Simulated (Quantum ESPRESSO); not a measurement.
# The states of the two spins in Cr3Te4, part 2 of 2

Aim: the densities of states of Cr3Te4 in the lowest state of several starts.

Quantum ESPRESSO 7.5; LDA with U = 3.5 eV on Cr d (ortho-atomic projectors); plane waves with GBRV 1.5 LDA potentials, no spin-orbit coupling.

So far, absolute magnetization (μB): step 2 (the magnetic state) 13.3.

### 3. Post-processing

Level of this step: LDA with U = 3.5 eV on Cr d (ortho-atomic projectors); plane waves with GBRV 1.5 LDA potentials, no spin-orbit coupling, projections on orthogonalised atomic orbitals (Quantum ESPRESSO).

projwfc.in

```
&PROJWFC
  prefix = 'pwscf'
  outdir = './tmp'
  filpdos = 'pdos'
  ngauss = 0
  degauss = 0.01
  DeltaE = 0.05
  Emin = -1.03
  Emax = 12.97
/
```

The run is started by

```
$ OMP_NUM_THREADS=1 mpirun -n 4 projwfc.x -nk 4 -in projwfc.in > projwfc.out
```

What it wrote:

```text
[banner, memory and clock lines left out]
Program PROJWFC v.7.5 starts

     [... lines left out ...]
     IMPORTANT: XC functional enforced from input :
     Exchange-correlation= PZ
                           (   1   1   0   0   0   0   0)
     Any further DFT definition will be discarded
     Please, verify this is what you really want

     G-vector sticks info

     Check: negative core charge=   -0.000001

     negative rho (up, down):  0.000E+00 1.013E-02

     Gaussian broadening (read from input): ngauss,degauss=   0    0.010000

     Calling projwave ....

  Problem Sizes
  natomwfc =           46
  nbnd     =           53
  nkstot   =          136
  npwx     =         5092
  nkb      =          106

     Atomic states used for projection
     (read from pseudopotential files):

     state #   1: atom   1 (Cr ), wfc  1 (l=0 m= 1)
     state #   2: atom   1 (Cr ), wfc  2 (l=1 m= 1)
     state #   3: atom   1 (Cr ), wfc  2 (l=1 m= 2)
     state #   4: atom   1 (Cr ), wfc  2 (l=1 m= 3)
     state #   5: atom   1 (Cr ), wfc  3 (l=0 m= 1)
     state #   6: atom   1 (Cr ), wfc  4 (l=2 m= 1)
     state #   7: atom   1 (Cr ), wfc  4 (l=2 m= 2)
     state #   8: atom   1 (Cr ), wfc  4 (l=2 m= 3)
     state #   9: atom   1 (Cr ), wfc  4 (l=2 m= 4)
     state #  10: atom   1 (Cr ), wfc  4 (l=2 m= 5)
     state #  11: atom   2 (Cr ), wfc  1 (l=0 m= 1)
     state #  12: atom   2 (Cr ), wfc  2 (l=1 m= 1)
     state #  13: atom   2 (Cr ), wfc  2 (l=1 m= 2)
     state #  14: atom   2 (Cr ), wfc  2 (l=1 m= 3)
     state #  15: atom   2 (Cr ), wfc  3 (l=0 m= 1)
     state #  16: atom   2 (Cr ), wfc  4 (l=2 m= 1)
     state #  17: atom   2 (Cr ), wfc  4 (l=2 m= 2)
     state #  18: atom   2 (Cr ), wfc  4 (l=2 m= 3)
     state #  19: atom   2 (Cr ), wfc  4 (l=2 m= 4)
     state #  20: atom   2 (Cr ), wfc  4 (l=2 m= 5)
     state #  21: atom   3 (Cr ), wfc  1 (l=0 m= 1)
     state #  22: atom   3 (Cr ), wfc  2 (l=1 m= 1)
     state #  23: atom   3 (Cr ), wfc  2 (l=1 m= 2)
     state #  24: atom   3 (Cr ), wfc  2 (l=1 m= 3)
     state #  25: atom   3 (Cr ), wfc  3 (l=0 m= 1)
     state #  26: atom   3 (Cr ), wfc  4 (l=2 m= 1)
     state #  27: atom   3 (Cr ), wfc  4 (l=2 m= 2)
     state #  28: atom   3 (Cr ), wfc  4 (l=2 m= 3)
     state #  29: atom   3 (Cr ), wfc  4 (l=2 m= 4)
     state #  30: atom   3 (Cr ), wfc  4 (l=2 m= 5)
     state #  31: atom   4 (Te ), wfc  1 (l=0 m= 1)
     state #  32: atom   4 (Te ), wfc  2 (l=1 m= 1)
     state #  33: atom   4 (Te ), wfc  2 (l=1 m= 2)
     state #  34: atom   4 (Te ), wfc  2 (l=1 m= 3)
     state #  35: atom   5 (Te ), wfc  1 (l=0 m= 1)
     state #  36: atom   5 (Te ), wfc  2 (l=1 m= 1)
     state #  37: atom   5 (Te ), wfc  2 (l=1 m= 2)
     state #  38: atom   5 (Te ), wfc  2 (l=1 m= 3)
     state #  39: atom   6 (Te ), wfc  1 (l=0 m= 1)
     state #  40: atom   6 (Te ), wfc  2 (l=1 m= 1)
     state #  41: atom   6 (Te ), wfc  2 (l=1 m= 2)
     state #  42: atom   6 (Te ), wfc  2 (l=1 m= 3)
     state #  43: atom   7 (Te ), wfc  1 (l=0 m= 1)
     state #  44: atom   7 (Te ), wfc  2 (l=1 m= 1)
     state #  45: atom   7 (Te ), wfc  2 (l=1 m= 2)
     state #  46: atom   7 (Te ), wfc  2 (l=1 m= 3)

 [... projections of the bands left out ...]

Lowdin Charges:

     Atom #   1: total charge =  13.1500, s =  2.5376, p =  5.9963, d =  4.6161,
                 spin up      =   8.6233, s =  1.2926,
                 spin up      =   8.6233, p =  2.9985, pz=  0.9995, px=  0.9995, py=  0.9995,
                 spin up      =   8.6233, d =  4.3321, dz2=  0.7573, dxz=  0.9446, dyz=  0.9452, dx2-y2=  0.9634, dxy=  0.7217,
                 spin down    =   4.5267, s =  1.2451,
                 spin down    =   4.5267, p =  2.9977, pz=  0.9992, px=  0.9993, py=  0.9992,
                 spin down    =   4.5267, d =  0.2839, dz2=  0.1023, dxz=  0.0306, dyz=  0.0234, dx2-y2=  0.0245, dxy=  0.1031,
                 polarization =   4.0966, s =  0.0475, p =  0.0008, d =  4.0482,
     Atom #   2: total charge =  13.1365, s =  2.5621, p =  5.9967, d =  4.5777,
                 spin up      =   8.5427, s =  1.3116,
                 spin up      =   8.5427, p =  2.9987, pz=  0.9996, px=  0.9996, py=  0.9995,
                 spin up      =   8.5427, d =  4.2324, dz2=  0.9425, dxz=  0.8302, dyz=  0.7367, dx2-y2=  0.8178, dxy=  0.9053,
                 spin down    =   4.5938, s =  1.2504,
                 spin down    =   4.5938, p =  2.9980, pz=  0.9993, px=  0.9994, py=  0.9993,
                 spin down    =   4.5938, d =  0.3453, dz2=  0.0297, dxz=  0.0777, dyz=  0.1112, dx2-y2=  0.0809, dxy=  0.0459,
                 polarization =   3.9490, s =  0.0612, p =  0.0007, d =  3.8870,
     Atom #   3: total charge =  13.1365, s =  2.5621, p =  5.9967, d =  4.5777,
                 spin up      =   8.5427, s =  1.3116,
                 spin up      =   8.5427, p =  2.9987, pz=  0.9996, px=  0.9996, py=  0.9995,
                 spin up      =   8.5427, d =  4.2324, dz2=  0.9425, dxz=  0.8302, dyz=  0.7367, dx2-y2=  0.8178, dxy=  0.9053,
                 spin down    =   4.5938, s =  1.2504,
                 spin down    =   4.5938, p =  2.9980, pz=  0.9993, px=  0.9994, py=  0.9993,
                 spin down    =   4.5938, d =  0.3453, dz2=  0.0297, dxz=  0.0777, dyz=  0.1112, dx2-y2=  0.0809, dxy=  0.0459,
                 polarization =   3.9490, s =  0.0612, p =  0.0007, d =  3.8870,
     Atom #   4: total charge =   6.5395, s =  1.8953, p =  4.6442, d =  0.0000,
                 spin up      =   3.0301, s =  0.9486,
                 spin up      =   3.0301, p =  2.0815, pz=  0.7125, px=  0.6863, py=  0.6828,
                 spin up      =   3.0301, d =  0.0000, dz2=  0.0000, dxz=  0.0000, dyz=  0.0000, dx2-y2=  0.0000, dxy=  0.0000,
                 spin down    =   3.5094, s =  0.9467,
                 spin down    =   3.5094, p =  2.5627, pz=  0.8712, px=  0.8501, py=  0.8414,
                 spin down    =   3.5094, d =  0.0000, dz2=  0.0000, dxz=  0.0000, dyz=  0.0000, dx2-y2=  0.0000, dxy=  0.0000,
                 polarization =  -0.4793, s =  0.0019, p = -0.4812, d =  0.0000,
     Atom #   5: total charge =   6.5395, s =  1.8953, p =  4.6442, d =  0.0000,
                 spin up      =   3.0301, s =  0.9486,
                 spin up      =   3.0301, p =  2.0815, pz=  0.7125, px=  0.6863, py=  0.6828,
                 spin up      =   3.0301, d =  0.0000, dz2=  0.0000, dxz=  0.0000, dyz=  0.0000, dx2-y2=  0.0000, dxy=  0.0000,
                 spin down    =   3.5094, s =  0.9467,
                 spin down    =   3.5094, p =  2.5627, pz=  0.8712, px=  0.8501, py=  0.8414,
                 spin down    =   3.5094, d =  0.0000, dz2=  0.0000, dxz=  0.0000, dyz=  0.0000, dx2-y2=  0.0000, dxy=  0.0000,
                 polarization =  -0.4793, s =  0.0019, p = -0.4812, d =  0.0000,
     Atom #   6: total charge =   6.4494, s =  1.8961, p =  4.5534, d =  0.0000,
                 spin up      =   2.9344, s =  0.9490,
                 spin up      =   2.9344, p =  1.9854, pz=  0.6608, px=  0.6594, py=  0.6652,
                 spin up      =   2.9344, d =  0.0000, dz2=  0.0000, dxz=  0.0000, dyz=  0.0000, dx2-y2=  0.0000, dxy=  0.0000,
                 spin down    =   3.5151, s =  0.9471,
                 spin down    =   3.5151, p =  2.5679, pz=  0.8399, px=  0.8635, py=  0.8645,
                 spin down    =   3.5151, d =  0.0000, dz2=  0.0000, dxz=  0.0000, dyz=  0.0000, dx2-y2=  0.0000, dxy=  0.0000,
                 polarization =  -0.5807, s =  0.0018, p = -0.5825, d =  0.0000,
     Atom #   7: total charge =   6.4494, s =  1.8961, p =  4.5534, d =  0.0000,
                 spin up      =   2.9344, s =  0.9490,
                 spin up      =   2.9344, p =  1.9854, pz=  0.6608, px=  0.6594, py=  0.6652,
                 spin up      =   2.9344, d =  0.0000, dz2=  0.0000, dxz=  0.0000, dyz=  0.0000, dx2-y2=  0.0000, dxy=  0.0000,
                 spin down    =   3.5151, s =  0.9471,
                 spin down    =   3.5151, p =  2.5679, pz=  0.8399, px=  0.8635, py=  0.8645,
                 spin down    =   3.5151, d =  0.0000, dz2=  0.0000, dxz=  0.0000, dyz=  0.0000, dx2-y2=  0.0000, dxy=  0.0000,
                 polarization =  -0.5807, s =  0.0018, p = -0.5825, d =  0.0000,
     Spilling Parameter:   0.0091
```

Elapsed: 3.8 s, on 4 MPI ranks of Intel Xeon Platinum 8488C (Sapphire Rapids), shared host; peak memory 0.41 GiB.

The density of states has structure finer than the step of the table below, so its rows give means over 0.5 eV, whole bins alone (the curve runs from -9.00 to 5.05 eV). Peaks (eV: height): up -2.35: 9.61, 0.75: 3.25; down -3.95: 2.61, -1.30: 4.51, 3.95: 7.54; Cr1 d up -2.35: 2.62, -1.50: 1.04; Cr1 d down 2.90: 1.39, 4.00: 1.72; Cr2 d up -2.35: 2.74.

Gaussian broadening of 0.136 eV on the SCF mesh. Density of states against energy, zero at the Fermi level; means over each step; 7 of 10 lines; values in states/eV/cell:

```csv
energy (eV),up,down,Cr1 d up,Cr1 d down,Cr2 d up,Cr2 d down,Te4 p up
-6.5,0,0,0,0,0,0,0
-6.0,0.0231,0,8.2e-4,0,0.00103,0,0.00558
-5.5,0.943,0.0243,0.0392,1.4e-4,0.0487,1.8e-4,0.210
-5.0,2.22,0.909,0.108,0.00569,0.142,0.00729,0.448
-4.5,2.88,2.21,0.270,0.0177,0.236,0.0182,0.431
-4.0,2.89,2.42,0.332,0.0291,0.424,0.0236,0.367
-3.5,5.38,1.77,1.09,0.0219,1.00,0.0236,0.521
-3.0,7.01,2.17,1.32,0.0213,1.57,0.0326,0.579
-2.5,8.55,2.42,2.10,0.0472,2.34,0.0473,0.345
-2.0,5.45,3.77,1.47,0.136,1.32,0.117,0.239
-1.5,3.50,4.07,0.842,0.142,0.640,0.197,0.279
-1.0,2.47,2.71,0.456,0.0762,0.347,0.139,0.303
-0.5,1.75,1.17,0.352,0.0331,0.209,0.0438,0.236
0.0,2.01,0.317,0.426,0.00970,0.244,0.00653,0.230
0.5,2.47,0.0214,0.290,2.4e-4,0.349,1.9e-4,0.258
1.0,2.69,0.00149,0.240,3.2e-4,0.377,2.2e-4,0.323
1.5,2.60,0.238,0.224,0.0516,0.333,0.0404,0.376
2.0,1.15,0.930,0.139,0.184,0.124,0.197,0.193
2.5,0.0367,2.88,0.00236,0.591,0.00212,0.695,0.00394
3.0,0.314,5.19,0.00316,1.26,0.00412,1.24,0.0143
3.5,0.849,7.03,0.0101,1.36,0.00910,2.07,0.0441
4.0,1.36,6.84,0.0164,1.62,0.0132,1.90,0.0753
4.5,1.58,5.50,0.0148,1.64,0.0126,1.20,0.0679
```

### 4. Results

| Item | Value |
| --- | --- |
| state | ferromagnetic |
| largest moment in a sphere | 3.68 μB |

What this shows: Distinct peaks of the density of states (up) stand at -2.35 and 0.75 eV; the one at -2.35 eV is strongest. These are Kohn–Sham states without spin–orbit coupling, on the mesh of the self-consistent run.

[Logs and program files are shortened in this print: banners, set-up blocks, solver, clock and traceback lines can be left out without a mark of their own.]

[Logs are printed without paths, hosts, clocks, repeated set-up lines and the standing remarks that a program may print on its own settings, such as how far it seeks lower states.]

[Hosts, paths, dates, database ids (printed as entryN), source tags and the programs' standing remarks are cut or masked in the printed files.]

[Where a cell is said to come from a database of computed structures, the database is the Materials Project.]
